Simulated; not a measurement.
# ThTi2O6 (C2/m) (108 atoms), the frame at 75 fs of a trajectory (instantaneous temperature 271 K)

Geometry: the frame at 75 fs of a trajectory (instantaneous temperature 271 K). Computed with an electronic-structure code: Kohn-Sham DFT, PBE, PAW (set soft_2), plane waves; cutoff 420 eV, Γ point, gaussian smearing of 0.05 eV.

Cell vectors (Å):

```
9.822 0.000 0.000
0.000 11.472 0.000
-6.788 0.000 12.327
```

Positions (Å):

```
1 Th 9.805 0.015 0.010
2 Th 4.839 1.907 0.025
3 Ti 6.726 11.429 2.368
4 Ti -0.250 0.025 3.852
5 Ti 1.786 1.864 2.401
6 Ti 4.617 1.876 3.731
7 O 6.160 1.874 2.369
8 O 0.127 1.940 3.729
9 O 1.428 11.458 2.394
10 O 5.031 11.425 3.885
11 O 8.492 11.352 1.975
12 O -2.046 0.275 4.283
13 O 3.572 1.875 1.919
14 O 2.774 1.940 4.154
15 O 6.130 0.009 0.560
16 O 0.427 0.020 5.603
17 O 1.212 1.877 0.519
18 O 5.124 1.939 5.575
19 Th -3.400 0.070 6.181
20 Th 1.592 1.861 6.170
21 Ti 3.371 11.466 8.565
22 Ti -3.662 11.461 9.890
23 Ti -1.513 1.875 8.539
24 Ti 1.239 1.954 9.946
25 O 2.912 1.915 8.480
26 O -3.259 1.887 10.004
27 O -1.997 11.421 8.500
28 O 1.611 0.003 9.803
29 O 5.226 0.024 8.135
30 O -5.551 11.347 10.355
31 O 0.204 1.925 8.011
32 O -0.557 2.047 10.394
33 O 2.846 0.085 6.666
34 O -3.111 11.424 11.706
35 O -2.251 1.938 6.806
36 O 1.874 1.844 11.711
37 Th -6.716 3.843 12.287
38 Th 4.769 5.774 0.123
39 Ti 6.733 3.787 2.373
40 Ti -0.201 3.793 3.788
41 Ti 1.714 5.718 2.455
42 Ti 4.594 5.666 3.762
43 O 6.220 5.681 2.371
44 O 0.043 5.743 3.749
45 O 1.366 3.862 2.314
46 O 5.099 3.860 3.743
47 O 8.512 3.676 1.772
48 O -2.073 3.867 4.264
49 O 3.534 5.784 2.007
50 O 2.783 5.523 4.255
51 O 6.015 3.800 0.579
52 O 0.303 3.763 5.588
53 O 1.251 5.803 0.622
54 O 5.266 5.736 5.565
55 Th 6.355 3.825 6.128
56 Th 1.441 5.628 6.160
57 Ti 3.321 3.808 8.571
58 Ti -3.579 3.818 9.915
59 Ti -1.598 5.746 8.507
60 Ti 1.117 5.768 10.052
61 O 2.928 5.702 8.490
62 O -3.335 5.777 9.869
63 O -1.981 3.830 8.559
64 O 1.625 3.868 9.933
65 O 5.130 3.764 8.068
66 O -5.454 3.765 10.400
67 O 0.230 5.660 8.103
68 O -0.661 5.790 10.478
69 O 2.677 3.814 6.773
70 O -3.054 3.795 11.701
71 O -2.165 5.740 6.738
72 O 1.919 5.774 11.709
73 Th -6.745 7.730 12.316
74 Th -1.833 9.603 12.285
75 Ti 6.763 7.611 2.373
76 Ti -0.271 7.661 3.774
77 Ti 1.826 9.558 2.460
78 Ti 4.639 9.490 3.719
79 O 6.429 9.515 2.401
80 O 0.135 9.584 3.753
81 O 1.403 7.649 2.470
82 O 5.024 7.674 3.851
83 O 8.513 7.587 1.869
84 O -2.093 7.708 4.202
85 O 3.738 9.570 1.925
86 O 2.837 9.591 4.211
87 O 6.052 7.622 0.603
88 O 0.314 7.564 5.521
89 O 1.253 9.537 0.590
90 O 5.211 9.610 5.647
91 Th -3.350 7.720 6.173
92 Th 1.614 9.504 6.199
93 Ti 3.326 7.569 8.469
94 Ti -3.658 7.693 9.880
95 Ti -1.574 9.523 8.508
96 Ti 1.301 9.526 9.833
97 O 2.884 9.543 8.487
98 O -3.220 9.584 9.892
99 O -2.054 7.673 8.460
100 O 1.606 7.620 9.926
101 O 5.151 7.545 8.055
102 O -5.517 7.800 10.390
103 O 0.179 9.237 8.027
104 O -0.537 9.621 10.352
105 O 2.757 7.619 6.641
106 O -3.031 7.741 11.686
107 O -2.174 9.664 6.682
108 O 1.917 9.582 11.693
```

Predict the forces.

Columns: atom, fx, fy, fz (forces in eV/Å).

```
1 0.590 -0.698 -0.023
2 0.428 -0.236 -0.611
3 0.911 0.016 0.099
4 -2.126 -0.022 0.032
5 0.948 0.389 -0.927
6 -0.758 -0.493 0.809
7 -0.025 0.264 0.659
8 0.923 -0.745 -0.618
9 -0.874 0.210 0.669
10 0.879 0.854 -1.467
11 0.559 0.212 -0.154
12 0.423 -0.526 -0.383
13 0.109 0.058 0.112
14 -0.010 0.069 0.059
15 0.125 0.131 0.798
16 -0.507 -0.783 -0.788
17 0.228 0.203 1.240
18 0.095 0.195 -0.871
19 -0.504 -0.818 -0.680
20 0.654 0.767 0.165
21 0.785 0.441 -0.439
22 -1.221 0.090 0.507
23 0.088 0.214 -0.135
24 -1.248 -0.116 0.276
25 -0.663 -0.343 1.173
26 0.814 -0.028 -1.001
27 -0.140 1.078 1.031
28 0.643 -0.079 -0.626
29 -0.965 0.080 0.133
30 0.328 0.283 -0.218
31 0.300 -0.188 0.585
32 0.162 -0.416 -0.272
33 0.040 -1.448 1.194
34 0.161 0.263 -0.107
35 0.079 0.233 0.340
36 -0.289 0.698 -0.902
37 0.089 0.011 0.084
38 0.561 -0.194 -0.764
39 1.189 0.011 -0.854
40 -2.999 0.498 0.208
41 1.340 0.442 -0.654
42 -0.790 0.648 0.917
43 -0.191 0.539 0.538
44 1.057 -0.721 -0.677
45 -0.812 -1.058 0.938
46 0.147 -1.177 -0.335
47 -0.627 0.221 1.275
48 0.733 -0.255 -1.268
49 0.515 0.120 0.006
50 -0.211 0.188 0.094
51 0.240 0.280 1.081
52 -0.075 -0.085 -0.993
53 -0.192 -0.231 0.292
54 -0.276 0.303 -0.780
55 0.429 0.345 0.141
56 0.662 1.030 0.329
57 1.532 0.218 -0.288
58 -1.929 -0.035 -0.212
59 1.048 -0.554 -0.333
60 -0.866 -0.189 -0.431
61 -0.444 0.765 0.730
62 0.865 -0.315 -0.320
63 -0.726 0.036 0.918
64 0.801 -0.696 -0.435
65 -0.135 0.109 0.459
66 0.107 0.163 -0.514
67 -0.567 0.257 0.594
68 0.257 0.054 -0.235
69 0.163 -0.060 0.345
70 -0.355 0.713 -0.320
71 -0.022 0.026 0.556
72 -0.178 -0.255 -0.039
73 0.272 -0.878 -0.230
74 0.114 -0.592 -0.262
75 0.662 -0.099 -0.285
76 -1.425 0.141 0.310
77 1.419 -0.238 -1.077
78 -0.524 0.601 1.124
79 -1.029 0.595 0.665
80 0.702 0.001 -0.349
81 -0.687 0.554 0.638
82 0.663 -0.722 -0.962
83 0.155 -0.050 0.352
84 0.107 -0.127 -0.139
85 -0.941 -0.041 0.571
86 -0.614 -0.203 -0.091
87 0.195 0.079 0.718
88 0.309 0.832 -0.143
89 0.198 0.561 1.332
90 0.132 -0.588 -0.818
91 -0.473 -0.199 -0.701
92 -0.087 0.497 -0.357
93 1.495 -0.490 0.185
94 -1.906 -0.166 0.795
95 1.044 0.445 -0.199
96 -2.012 0.266 1.177
97 -0.624 0.039 0.078
98 0.601 -0.377 -0.822
99 -0.621 -0.227 0.783
100 0.804 0.340 -0.866
101 -0.637 0.232 0.447
102 0.720 -0.292 -1.036
103 0.984 0.615 0.015
104 0.396 0.009 -0.535
105 -0.030 -0.208 1.039
106 -0.414 -0.665 -0.700
107 0.315 -0.718 0.759
108 -0.548 0.118 -1.132
```

The main run has no spin polarisation, so moments on Ti can't form in it, and no Hubbard term. Only the Γ point is sampled, in a cell whose shortest periodic width is 9 Å.

The r.m.s. force component is 0.663 eV/Å; the longest force, 3.05 eV/Å, acts on Ti40. The energy lies 2.3 meV/atom above that of the first step of this run.

Cost of the run (dynamics of 150 steps, PBE, ThTi2O6, 108 atoms, k-mesh 1×1×1, cutoff 420 eV): 38 min of wall time on 4 threads of Arm Neoverse V1, shared host.

[Logs are printed without paths, hosts, clocks, repeated set-up lines and the standing remarks that a program may print on its own settings, such as how far it seeks lower states.]

[Hosts, paths, dates, database ids (printed as entryN), source tags and the programs' standing remarks are cut or masked in the printed files.]
